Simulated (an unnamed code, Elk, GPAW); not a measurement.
CdS (F-43m):

```xyz
2
Lattice="0.0000 2.9165 2.9165 2.9165 0.0000 2.9165 2.9165 2.9165 0.0000" Properties=species:S:1:pos:R:3 pbc="T T T"
Cd    0.0000    0.0000    0.0000
S     4.3748    4.3748    4.3748
```

How large are the leading components of χ(2) far below the gap, by density functional theory with PBE, without spin-orbit coupling?

By program:

| component | Elk, PBE, without local fields, mesh 10×10×10 (pm/V) | GPAW, PBE, without local fields, mesh 10×10×10 (pm/V) | unnamed code, PBE, with local fields (pm/V) |
| --- | --- | --- | --- |
| xyz | 57.1 | 69.2 | 41.5 |

Sizes are given without sign. The space group F-43m has no centre of inversion. The columns differ in physics, since local fields as a rule lower χ(2), and sums over mesh points converge slowly, so differences of tens of per cent are common.

Measured cost of this study's runs, whether or not they are used above (CdS, 2 atoms), on shared hosts:

| program | run | level | k-mesh | cutoff | hardware | wall time |
| --- | --- | --- | --- | --- | --- | --- |
| unnamed code | SCF and bands | PBE | 7×7×7 | 420 eV | 4 threads of Intel Xeon 6975P-C (Granite Rapids) | 0.63 s |
| unnamed code | dielectric response | PBE | 7×7×7 | 420 eV | 4 threads of Intel Xeon 6975P-C (Granite Rapids) | 40 s |

Each time is that of one step. Some steps read the files of earlier runs, which need not all be listed here.

[Logs are printed without paths, hosts, clocks, repeated set-up lines and the standing remarks that a program may print on its own settings, such as how far it seeks lower states.]
